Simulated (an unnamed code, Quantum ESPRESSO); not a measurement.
## Li2O (Fm-3m): the LO frequency by hand

Aim: work out the LO frequency and the static dielectric constant of Li2O (Fm-3m) from one linear-response run, then check them.

Program: Quantum ESPRESSO 8.0 development, patched. Level of theory: DFT LDA, scalar-relativistic, plane waves, PseudoDojo norm-conserving pseudopotentials. Results are calculated unless marked as measured.

## (1) The relaxed structure

It takes space group Fm-3m (No. 225, cubic). The conventional cell has a = 4.491 Å, b = 4.491 Å, c = 4.491 Å, α = 90.00°, β = 90.00°, γ = 90.00°. Li has 4 O at 1.94 Å nearest. Nearest to O lie 8 Li at 1.94 Å. Farther neighbours and most contacts between anions are not listed.

Structure file:

```cif
data_structure
_symmetry_space_group_name_H-M 'P 1'
_symmetry_Int_Tables_number 1
_cell_length_a 3.1757
_cell_length_b 3.1757
_cell_length_c 3.1757
_cell_angle_alpha 60.000
_cell_angle_beta 60.000
_cell_angle_gamma 60.000
_cell_volume 22.65
loop_
_atom_site_label
_atom_site_type_symbol
_atom_site_fract_x
_atom_site_fract_y
_atom_site_fract_z
_atom_site_occupancy
Li1 Li 0.25000 0.25000 0.25000 1
Li2 Li 0.75000 0.75000 0.75000 1
O3 O 0.00000 0.00000 0.00000 1
```

This is the cell after its relaxation at this level of theory, not the database cell from which that began.

## (2) What the response run gave

A linear-response run on the relaxed cell, with the response to an electric field; only its zone-centre results are used. Cutoff 84 Ry, k mesh 12×12×12.

Log:

```text
[banners, grids, parts of the stress and lines that vanish by symmetry left out]
Program PHONON v.8.0dev
     Dynamical matrices for q-points given in input
     (   1q-points):
[...]
Exchange-correlation= PW
                           (   1   4   0   0   0   0   0)
[...]
kinetic-energy cut-off    =      84.0000  Ry
     charge density cut-off    =     336.0000  Ry
     convergence threshold     =      1.0E-18
[...]
Exchange-correlation= PW
                           (   1   4   0   0   0   0   0)
[...]
q = (   0.0000000   0.0000000   0.0000000 )
     13 Sym.Ops. (with q -> -q+G )
     G cutoff =  306.5190  (  16049 G-vectors)     FFT grid: ( 36, 36, 36)
     number of k points=   189
[...]
Mode symmetry, D_3d (-3m)  point group:
[...]
Dielectric constant
[...]
End of electric fields calculation
          Dielectric constant in cartesian axis
          (       2.897773743       0.000000000       0.000000000 )
          (       0.000000000       2.897773741      -0.000000000 )
          (      -0.000000000      -0.000000000       2.897773741 )
          Effective charges (d Force / dE) in cartesian axis without acoustic sum rule applied (asr)
           atom    1  Li    Mean Z*:        0.88895
      Ex  (        0.88895        0.00000       -0.00000 )
      Ey  (       -0.00000        0.88895        0.00000 )
      Ez  (        0.00000        0.00000        0.88895 )
           atom    2  Li    Mean Z*:        0.88895
      Ex  (        0.88895        0.00000        0.00000 )
      Ey  (        0.00000        0.88895        0.00000 )
      Ez  (        0.00000        0.00000        0.88895 )
           atom    3  O     Mean Z*:       -1.77798
      Ex  (       -1.77798        0.00000       -0.00000 )
      Ey  (        0.00000       -1.77798        0.00000 )
      Ez  (        0.00000        0.00000       -1.77798 )
          Effective charges Sum: Mean:       -0.00008
[...]
Effective charges (d Force / dE) in cartesian axis with asr applied:
           atom    1  Li    Mean Z*:        0.88898
[...]
atom    2  Li    Mean Z*:        0.88898
[...]
atom    3  O     Mean Z*:       -1.77796
[...]
Dielectric constant from finite-differences
          (       2.897740288       0.000000000       0.000000000 )
          (       0.000000000       2.897740287      -0.000000000 )
          (       0.000000000      -0.000000000       2.897743454 )
[...]
(      -0.000000000       0.000000000       0.000000000 )
          (      -0.000000000       0.000000000      -0.000000000 )
[...]
Representation #   1 mode #   1
[...]
End of self-consistent calculation
     Convergence has been achieved
     Representation #   2 modes #   2   3
[...]
End of self-consistent calculation
     Convergence has been achieved
     Representation #   3 mode #   4
[...]
End of self-consistent calculation
     Convergence has been achieved
     Representation #   4 mode #   5
[...]
End of self-consistent calculation
     Convergence has been achieved
     Representation #   5 modes #   6   7
[...]
End of self-consistent calculation
     Convergence has been achieved
     Representation #   6 modes #   8   9
[...]
End of self-consistent calculation
     Convergence has been achieved
[...]
Dielectric constant in cartesian axis
          (       2.897773743       0.000000000       0.000000000 )
          (       0.000000000       2.897773741      -0.000000000 )
          (      -0.000000000      -0.000000000       2.897773741 )
          Effective charges (d Force / dE) in cartesian axis without acoustic sum rule applied (asr)
           atom    1  Li    Mean Z*:        0.88895
      Ex  (        0.88895        0.00000       -0.00000 )
      Ey  (       -0.00000        0.88895        0.00000 )
      Ez  (        0.00000        0.00000        0.88895 )
           atom    2  Li    Mean Z*:        0.88895
      Ex  (        0.88895        0.00000        0.00000 )
      Ey  (        0.00000        0.88895        0.00000 )
      Ez  (        0.00000        0.00000        0.88895 )
           atom    3  O     Mean Z*:       -1.77798
      Ex  (       -1.77798        0.00000       -0.00000 )
      Ey  (        0.00000       -1.77798        0.00000 )
      Ez  (        0.00000        0.00000       -1.77798 )
          Effective charges Sum: Mean:       -0.00008
[...]
Effective charges (d Force / dE) in cartesian axis with asr applied:
           atom    1  Li    Mean Z*:        0.88898
[...]
atom    2  Li    Mean Z*:        0.88898
[...]
atom    3  O     Mean Z*:       -1.77796
[...]
q = (    0.000000000   0.000000000   0.000000000 )
[...]
freq (    1) =       0.050056 [THz] =       1.669677 [cm-1]
     freq (    2) =       0.050056 [THz] =       1.669677 [cm-1]
     freq (    3) =       0.050202 [THz] =       1.674566 [cm-1]
     freq (    4) =      14.420606 [THz] =     481.019643 [cm-1]
     freq (    5) =      14.420606 [THz] =     481.019643 [cm-1]
     freq (    6) =      14.420607 [THz] =     481.019676 [cm-1]
     freq (    7) =      16.872182 [THz] =     562.795397 [cm-1]
     freq (    8) =      16.872232 [THz] =     562.797093 [cm-1]
     freq (    9) =      16.872232 [THz] =     562.797094 [cm-1]
[...]
Mode symmetry, D_3d (-3m)  point group:
     freq (   1-   1) =          1.7  [cm-1]   --> A_2u L_2'       I
     freq (   2-   3) =          1.7  [cm-1]   --> E_u  L_3'       I
     freq (   4-   4) =        481.0  [cm-1]   --> A_2u L_2'       I
     freq (   5-   6) =        481.0  [cm-1]   --> E_u  L_3'       I
     freq (   7-   7) =        562.8  [cm-1]   --> A_1g L_1        R
     freq (   8-   9) =        562.8  [cm-1]   --> E_g  L_3        R

   JOB DONE.
```

| quantity | value |
| --- | --- |
| cell volume Ω (Å³) | 22.647 |
| mass of Li (u) | 6.940 |
| mass of O (u) | 15.999 |
| Born charge of Li, raw (e) | 0.889 |
| Born charge of O, raw (e) | -1.778 |
| ε∞ | 2.898 |
| ω(TO) after the sum rule (cm⁻¹) | 481.0 |

## (3) The calculation

The charges must sum to zero over the cell; taking off their mean, 0.000 e, leaves Z* = -1.778 e on O. In the polar mode O moves against the two Li, so the reduced mass is μ = 16.00 × 13.88 / 29.88 = 7.432 u.

A longitudinal wave builds up a field that adds to the restoring force: ω(LO)² = ω(TO)² + 4π Z*² / (μ Ω ε∞), in Hartree atomic units. With μ = 13548 electron masses and Ω = 152.83 bohr³ the second term is 6.6211e-06 Ha², or 318930 cm⁻² (1 Ha = 219474.6 cm⁻¹).

So ω(LO) = √(231380 + 318930) = 741.8 cm⁻¹, and by the Lyddane-Sachs-Teller relation ε₀ = ε∞ (ω(LO)/ω(TO))² = 6.89.

## (4) Check against the program

The analysis program adds the same non-analytic term to the full matrix, here for q along (1 0 0).

Log:

```text
[banners, grids, parts of the stress and lines that vanish by symmetry left out]
[banner, memory and clock lines left out]
Program DYNMAT v.8.0dev

     Reading Dynamical Matrix from file g.dyn
     ...Force constants read
     ...epsilon and Z* read
     ...Raman cross sections read

     Polarizability (A^3 units)
     multiply by 0.612523 for Clausius-Mossotti correction (not under assume_isolated = 'mt')
         3.420108    0.000000   -0.000000
         0.000000    3.420108   -0.000000
         0.000000   -0.000000    3.420108

     IR activities are in (D/A)^2/amu units
     Raman activities are in A^4/amu units
     multiply Raman by 0.140764 for Clausius-Mossotti correction (not under assume_isolated = 'mt')

# mode   [cm-1]    [THz]      IR          Raman   depol.fact
    1     -0.00   -0.0000    0.0000         0.0000    0.6836
    2     -0.00   -0.0000    0.0000         0.0000    0.7500
[...]
8    562.80   16.8722    0.0000         1.4953    0.7500
    9    741.82   22.2392    9.8128         0.0000    0.7477

[end of the log left out, with the tail of the file of modes that dynmat.x writes under the same name]
```

ε₀ comes from the program's run without a direction of q.

| quantity | by hand | program |
| --- | --- | --- |
| ω(LO) (cm⁻¹) | 741.8 | 741.8 |
| ε₀ | 6.89 | 6.89 |

## (5) Outcome

```
TO mode                    : 481.0 cm⁻¹
LO mode                    : 741.8 cm⁻¹
static dielectric constant : 6.892
```

In words: The LO mode of Li2O (Fm-3m) lies at 742 cm⁻¹, 261 cm⁻¹ above the TO mode; the formula meets the program within 0.1 cm⁻¹, as it must for a cubic crystal with one polar mode. ω(LO)² − ω(TO)² goes with Z*²/ε∞: an error of 5 % in ε∞ would move the LO mode by 10.3 cm⁻¹, and semilocal functionals tend to overestimate ε∞. These are harmonic values at zero temperature, at the volume of this functional, for the structure held cubic; stability elsewhere in the zone is no part of this calculation.

Wall times in the study that this comes from, which may hold more runs than are used here (LDA, Li2O, 3 atoms, k-mesh 12×12×12, cutoff 84 Ry), on shared hosts:

| program | run | hardware | runs | wall time |
| --- | --- | --- | --- | --- |
| Quantum ESPRESSO's pw.x | SCF | 16 MPI ranks of Intel Xeon 6975P-C (Granite Rapids) | 1 | 5.5 s |
| Quantum ESPRESSO's ph.x | phonons by linear response | 16 MPI ranks of Intel Xeon 6975P-C (Granite Rapids) | 1 | 2.5 min |
| Quantum ESPRESSO's dynmat.x | zone-centre modes, IR and Raman | 1 thread of Intel Xeon 6975P-C (Granite Rapids) | 2 | 0.64 to 0.66 s each |

Each time is that of one step. Some steps read the files of earlier runs, which need not all be listed here.

[Host names and launcher messages were left out of these logs when they were recorded.]

[Logs are printed without paths, hosts, clocks, repeated set-up lines and the standing remarks that a program may print on its own settings, such as how far it seeks lower states.]

[Hosts, paths, dates, database ids (printed as entryN), source tags and the programs' standing remarks are cut or masked in the printed files.]
